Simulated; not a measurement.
**LaNbO4 (C2/c): spin-orbit coupling beyond the local functionals**

Aim: the spin-orbit change of the gap of LaNbO4 (C2/c).

Program: the unnamed code. Level of theory: density functionals with and without spin-orbit coupling, plane waves, PAW. Results are calculated unless marked as measured.

**The experiments to reproduce.**

- Gap 4.35 eV: direct gap, Elliott-Toyozawa fit including exciton; UV-vis diffuse reflectance; powder (solid-state reaction, ground powder) (“Accurate Determination of the Bandgap Energy of the Rare-Earth Niobate Series”, 2023, pmc:9940290).

## Step 1: Set-up

It takes space group C2/c (No. 15, monoclinic). The conventional cell has a = 7.342 Å, b = 11.519 Å, c = 5.201 Å, α = 90.00°, β = 130.91°, γ = 90.00°. La has 8 O at 2.45 to 2.55 Å nearest. Nearest to Nb lie 4 O at 1.85 to 1.91 Å. Nearest to O lie 1 Nb at 1.85 Å and 2 La at 2.45 to 2.52 Å. Nearest to O lie 2 Nb at 1.91 to 2.50 Å and 2 La at 2.49 to 2.55 Å. Farther neighbours and most contacts between anions are not listed.

Coordinates:

```cif
data_structure
_symmetry_space_group_name_H-M 'C2/c'
_symmetry_Int_Tables_number 15
_cell_length_a 7.3416
_cell_length_b 11.5190
_cell_length_c 5.2013
_cell_angle_alpha 90.000
_cell_angle_beta 130.906
_cell_angle_gamma 90.000
_cell_volume 332.44
loop_
_atom_site_label
_atom_site_type_symbol
_atom_site_symmetry_multiplicity
_atom_site_Wyckoff_symbol
_atom_site_fract_x
_atom_site_fract_y
_atom_site_fract_z
_atom_site_occupancy
La1 La 4 e 0.50000 0.87002 0.75000 1
Nb1 Nb 4 e 0.00000 0.89790 0.75000 1
O1 O 8 f 0.85224 0.79699 0.84152 1
O2 O 8 f 0.76348 0.96812 0.31300 1
```

Geometry: measured cell, ions relaxed with LDA. The runs that relaxed it are not among those shown. Spin-orbit coupling is left out unless a step names it. The default PAW set here is soft_2. Its files were made with PBE.

## Step 2: HSE06, 2×2×4 mesh

This step: DFT, HSE06, plane waves, PAW.

File input.yaml:

```yaml
crystal:
  lattice:
    - [3.6708003299, -5.7595, 0.0]
    - [3.6708003299, 5.7595, 0.0]
    - [-3.4059400324, 0.0, 3.931042379]
  atoms:
    - { symbol: La, position: [0.6299844719, 0.3700155281, 0.25] }
    - { symbol: La, position: [0.3700155281, 0.6299844719, 0.75] }
    - { symbol: Nb, position: [0.1021045416, 0.8978954584, 0.25] }
    - { symbol: Nb, position: [0.8978954584, 0.1021045416, 0.75] }
    - { symbol: O, position: [0.0552478889, 0.6492337013, 0.3415243402] }
    - { symbol: O, position: [0.3507662987, 0.9447521111, 0.1584756598] }
    - { symbol: O, position: [0.9447521111, 0.3507662987, 0.6584756598] }
    - { symbol: O, position: [0.6492337013, 0.0552478889, 0.8415243402] }
    - { symbol: O, position: [0.7953590848, 0.7316029856, 0.8130016407] }
    - { symbol: O, position: [0.2683970144, 0.2046409152, 0.6869983593] }
    - { symbol: O, position: [0.2046409152, 0.2683970144, 0.1869983593] }
    - { symbol: O, position: [0.7316029856, 0.7953590848, 0.3130016407] }
kpoints:
  mp_grid: { grid: [2, 2, 4] }
  band_path:
    path:
      - [0.0, 0.0, 0.0]
      - [0.0, 0.0, 0.5]
      - [-0.33158348, 0.33158348, 0.5]
      - [-0.66841652, -0.33158348, 0.5]
      - [-0.5, -0.5, 0.5]
      - [-0.5, 0.5, 0.0]
      - [-0.5, 0.0, 0.5]
      - [-0.5, 0.0, 0.0]
    npoints: 1
hamiltonian:
  xc: hse06
scf:
  occupations: { method: fixed }
  n_extra_bands: 8
output:
  eigenvalues: true
```

Command:

```bash
dft run input.yaml --threads 24 --pin off --max-ram 82944MiB --backend cuda --events-out ev --progress --plain --runs-dir out --devices 1 --max-vram 78GiB
```

Numbers of over 12 decimals in the logs are rounded to 6 here.

The log of the run:

```text
scf.n_extra_bands = 8 over 48 filled bands (N_el = 96.0): the run solves 56 bands
GPUs: using 1 of 1 available (devices: 1).
Engine: dft, aarch64-unknown-linux-gnu
Pseudopotentials: kind: paw
Pseudopotential: La, paw, valence charge 11, recommended cutoff 420 eV (normal), La.paw
Pseudopotential: Nb, paw, valence charge 13, recommended cutoff 420 eV (normal), Nb.paw
Pseudopotential: O, paw, valence charge 6, recommended cutoff 420 eV (normal), O.paw
Functional definition: HSE06
  parameter a = 0.25
  parameter omega = 0.11/bohr
  exchange = pbe_x - a*pbe_x_sr(omega) + a*exact_x_sr(omega)
  correlation = pbe_c
davidson cushion auto → on  (no smearing: the cushion is to keep the highest requested band from converging to the state above it; pin scf.eigensolver.cushion to override)
[...]
Crystal: 12 atoms, lattice volume = 166.220 Å³
Basis set: ecut = 420 eV, 3257 PW (Γ)
Bands: 56, of which v1, the nominal top of the filled ones, is band 48 counted from 1 (47 counted from 0)
Symmetry: 4 space group operations
Space group: C2/c (ITA 15), of the structure as read, at distance tolerance 5.5e-5 Å
k-points: 9 of 16
Non-local potential: La, projectors of the file, l = 0: 3, l = 1: 2, l = 2: 2, l = 3: 3
Non-local potential: Nb, projectors of the file, l = 0: 3, l = 1: 2, l = 2: 2, l = 3: 1
Non-local potential: O, projectors of the file, l = 0: 2, l = 1: 2, l = 2: 1
PAW form: soft (Blöchl's): semilocal exchange-correlation on the pseudo side does not see the compensation charge
PAW frozen core: La, regenerated for the run's functional, and the local potential with it (the file was generated under x = pbe(κ = 0.804, μ = 0.219515), c = pbe(β = 0.066725))
PAW frozen core: Nb, regenerated for the run's functional, and the local potential with it (the file was generated under x = pbe(κ = 0.804, μ = 0.219515), c = pbe(β = 0.066725))
PAW frozen core: O, regenerated for the run's functional, and the local potential with it (the file was generated under x = pbe(κ = 0.804, μ = 0.219515), c = pbe(β = 0.066725))
PAW one-centre angular grid: La, 590 points (default); XC on 64 Gauss nodes
PAW one-centre angular grid: Nb, 590 points (default); XC on 64 Gauss nodes
PAW one-centre angular grid: O, 110 points (default); XC on 96 Gauss nodes
Initial density: superposition of atomic densities (neutral atoms: chi_scale 0, normalization atom), corrected by the library's trained network
Initial wavefunctions: pseudopotential atomic-orbital guess
[...]
Functional: x = pbe(κ = 0.804, μ = 0.219515), c = pbe(β = 0.066725), warm-up for x = pbe(κ = 0.804, μ = 0.219515) + 0.25 (exact − pbe) at short range (hse, ω = 0.207870 Å⁻¹), c = pbe(β = 0.066725); HSE06 as pw.x's `hse` composes it (authors' and Libxc's form: `xc: wpbeh`)
[...]
Frozen-core exchange: fock
SCF iter   1: F=—  HF=-26174.124286 eV  |F-HF|=—  |Δ(HF+E_count)|=         —  Δρ=7.79e-5  dr2=1.14e-5  ethr=1.58e-6  ⟨swp⟩=9.3  Hψ=1425  notcnv=0
[...]
iter 2 solved again at ethr=8.38e-10 eV; its pass at ethr=1.04e-8 eV (dr2=8.04e-7 eV) is discarded
SCF iter   2: F=—  HF=-26174.124287 eV  |F-HF|=—  |Δ(HF+E_count)|=   8.12e-7  Δρ=3.63e-5  dr2=1.53e-6  ethr=8.38e-10  ⟨swp⟩=2.0  Hψ=3028  notcnv=0
SCF iter   3: F=—  HF=-26174.124295 eV  |F-HF|=—  |Δ(HF+E_count)|=   8.21e-6  Δρ=3.82e-5  dr2=2.66e-6  ethr=8.38e-10  ⟨swp⟩=8.9  Hψ=2098  notcnv=0  defer=21
SCF iter   4: F=-26174.124295 eV  HF=-26174.124295 eV  |F-HF|=8.62e-9  |Δ(HF+E_count)|=   7.16e-7  Δρ=4.58e-6  dr2=2.74e-8  ethr=8.38e-10  ⟨swp⟩=5.7  Hψ=1815  notcnv=0
SCF 3 converged in 4 iterations: F = -26174.124295 eV  dr2 = 2.74e-8
hybrid outer 2: dexx = +8.459e-6 eV, tail = 1.21e-7 eV, Δε = 3.56e-3 eV (about 8.82e-5 eV left of the loop's levels)
the search or the solves at the SCF's close seem to have found levels that the self-consistency loop had missed (the run counts 2). By its estimate they hold under 1e-12 electrons; where the run keeps them, the occupations were computed again with them
[...]
NSCF: frozen V_eff on 8 k-points
hybrid SCF converged: 2 outer / 12 inner (+4 warm-up), last move |dexx| = 8.46e-6 eV, tail = 1.21e-7 eV
Stability not checked: this state was not tested for a lower state beside it, because the functional holds exact exchange (a hybrid, or Hartree-Fock), whose exchange loop this test does not read (fock_operator; see scf.lower_state_search)
Free energy (F): -26174.124294 eV
Frozen-core exchange: fock
Harris-Foulkes:  -26174.124294 eV  (|F-HF|=8.62e-9)
Internal energy: -26174.124294 eV  (E = F + TS)
E sigma→0 (E₀):  -26174.124294 eV
Fermi energy:    7.976741 eV
--- Per-component energies (eV) ---
  E_band       = -533.554661
  E_kinetic    = 2583.684280
  E_local      = -5468.302856  (includes V_loc(G=0)·N_el)
  E_nonlocal   = 790.333769
  E_hartree    = 1921.704820
  E_xc         = -983.665583
  E_vxc        = -1178.548693  (∫ρ·V_xc dr)
  E_exx        = -272.454835  (= α·E_x^exact, valence–valence)
  E_paw        = -18221.054320  (= ΣΔE_a)
  E_vpaw       = -559.236715  (= ΣTr[D̂ρ^β])
  E_aug_tail   = 0.019350  (compensation charges beyond the density's cutoff)
  E_ewald      = -6523.000373
  E_core_change = -1.388547  (= ΣΔE_core)
  E_smearing   = -0.000000  (= −TS)
  E_closure    = 0.000000  (closes the sum)
  Σ components = -26174.124294   (vs F -26174.124294, Δ=0.00e0)
--- Band table (eV; the first three rows and the last of 9) ---
  k-point 0: bands = [... 44 lower, 7.3415, 7.4235, 7.6614, 7.9767, 13.6492, 13.6821, 13.9265, 14.2156, ... 4 higher]
  k-point 1: bands = [... 44 lower, 7.2665, 7.4167, 7.5189, 7.7269, 13.4157, 13.7925, 14.1973, 14.2146, ... 4 higher]
  k-point 2: bands = [... 44 lower, 7.1708, 7.1708, 7.3575, 7.3575, 13.3771, 13.3771, 14.1331, 14.1331, ... 4 higher]
  k-point 8: bands = [... 44 lower, 7.5013, 7.5013, 7.6328, 7.6328, 13.5222, 13.5222, 14.1991, 14.1991, ... 4 higher]
```

Elapsed: 8.8 s, on 1 × NVIDIA GB200 (shared by 2 runs) with 24 threads of Arm Neoverse V2, shared host; peak memory 1.6 GiB; 42 s of CPU time.

This step gave:

```
gap                     : 5.235 eV
valence top at          : Γ
conduction bottom at    : Y
least direct gap        : 5.395 eV
exact-exchange fraction : 0.25
```

The gap is indirect, with the least direct gap 0.16 eV higher.

## Step 3: HSE06+SOC, 2×2×4 mesh

Spin-orbit coupling can split or shift the edges; a non-collinear run measures by how much.

This step: DFT, HSE06 with spin-orbit coupling, plane waves, PAW.

input.yaml: that of step 2 with these lines changed.

```diff
@@ -35,3 +35,6 @@
   occupations: { method: fixed }
-  n_extra_bands: 8
+  n_extra_bands: 16
+magnetization:
+  noncollinear: true
+  spin_orbit: true
 output:
```

The log of the run:

```text
[...]
GPUs: using 1 of 1 available (devices: 1).
[...]
non-collinear run that drives no moment, with spin-orbit: no starting moment large enough to seed its density (crystal.atoms[].spin), no starting occupations that ask for one, no magnetisation constraint and no magnetic field, so the semilocal B_xc is pinned to zero
[...]
Crystal: 12 atoms, lattice volume = 166.220 Å³
Basis set: ecut = 420 eV, 3257 PW (Γ)
Bands: 112, of which v1, the nominal top of the filled ones, is band 96 counted from 1 (95 counted from 0)
Symmetry: 4 space group operations + 4 with time reversal
[...]
k-points: 9 of 16
Projection manifold: j_resolved (fully-relativistic pseudo-atomic orbitals)
[...]
SCF iter   1: F=—  HF=-26178.574461 eV  |F-HF|=—  |Δ(HF+E_count)|=         —  Δρ=7.46e-2  dr2=1.91e1  dr2_m=0.00e0 (ungated)  ethr=1.00e-1  |M|=0.00e0 ∫|m|=0.00e0 μB  |m|>n=0.0e0 m-floor=0.0e0 τ_xc=0.0e0  β_m=0.30  ⟨swp⟩=3.0  Hψ=4250  notcnv=0
[...]
SCF iter   2: F=—  HF=-26174.971948 eV  |F-HF|=—  |Δ(HF+E_count)|=    3.60e0  Δρ=4.30e-2  dr2=2.18e0  dr2_m=0.00e0 (ungated)  ethr=1.99e-2  |M|=0.00e0 ∫|m|=0.00e0 μB  |m|>n=0.0e0 m-floor=0.0e0 τ_xc=0.0e0  β_m=0.29  ⟨swp⟩=6.0  Hψ=3215  notcnv=0
[...]
SCF iter   5: F=—  HF=-26174.914070 eV  |F-HF|=—  |Δ(HF+E_count)|=   4.58e-2  Δρ=4.28e-3  dr2=1.46e-2  dr2_m=0.00e0 (ungated)  ethr=1.28e-5  |M|=0.00e0 ∫|m|=0.00e0 μB  |m|>n=0.0e0 m-floor=0.0e0 τ_xc=0.0e0  β_m=0.37  ⟨swp⟩=6.8  Hψ=6171  notcnv=0
[...]
hybrid outer 1: dexx = +7.602e-2 eV, tail = 2.64e-4 eV
[...]
SCF 3 converged in 5 iterations: F = -26169.169089 eV  dr2 = 8.26e-8
[...]
E_paw        = -18215.454781  (= ΣΔE_a)
  E_vpaw       = -559.808759  (= ΣTr[D̂ρ^β])
  E_aug_tail   = 0.019347  (compensation charges beyond the density's cutoff)
  E_ewald      = -6523.000373
  E_core_change = -1.367435  (= ΣΔE_core)
  E_smearing   = -0.000000  (= −TS)
  E_closure    = 0.000000  (closes the sum)
  Σ components = -26169.169089   (vs F -26169.169089, Δ=3.64e-12)
--- Band table (eV; the first three rows and the last of 9) ---
[...]
```

The job ended after 25 s (1 × NVIDIA GB200 (shared by 2 runs) with 24 threads; peak memory 2.6 GiB; 3.3 min of CPU time).

Numbers from this step:

* gap: 5.235 eV
* valence top at: Γ
* conduction bottom at: Y
* least direct gap: 5.394 eV
* exact-exchange fraction: 0.25

The gap is that of HSE06.

## Step 4: Together

Times are wall times on 1 × NVIDIA GB200 (shared by 2 runs) with 24 threads of Arm Neoverse V2, shared host, good to a factor of about two.

| level | gap (eV) | with coupling (eV) | change (eV) | time | with coupling |
| --- | --- | --- | --- | --- | --- |
| HSE06 | 5.23 | 5.24 | +0.001 | 8.8 s | 25 s |

## Step 5: What came out

```json
{
  "HSE06": "5.23 eV",
  "HSE06+SOC": "5.24 eV"
}
```

**Reading.** Spin-orbit coupling changes the gap by +0.001 eV and the least direct gap by −0.001 eV. Against experiment, by HSE06+SOC: the direct gap of 5.39 eV lies +1.04 eV from the measured 4.35 eV (electronic, 2023). The lattice is static and excitons are left out.

[Paths, hosts, dates, memory and timing lines, banners, echoed tables and standing remarks are left out of the program output.]

[Logs are printed without paths, hosts, clocks, repeated set-up lines and the standing remarks that a program may print on its own settings, such as how far it seeks lower states.]

[Runs of the session that timed out or met a known fault of the program may be left out.]

[Cells called generated may have been cut or substituted from an entry of the Crystallography Open Database or the Materials Project.]

[Hosts, paths, dates, database ids (printed as entryN), source tags and the programs' standing remarks are cut or masked in the printed files.]
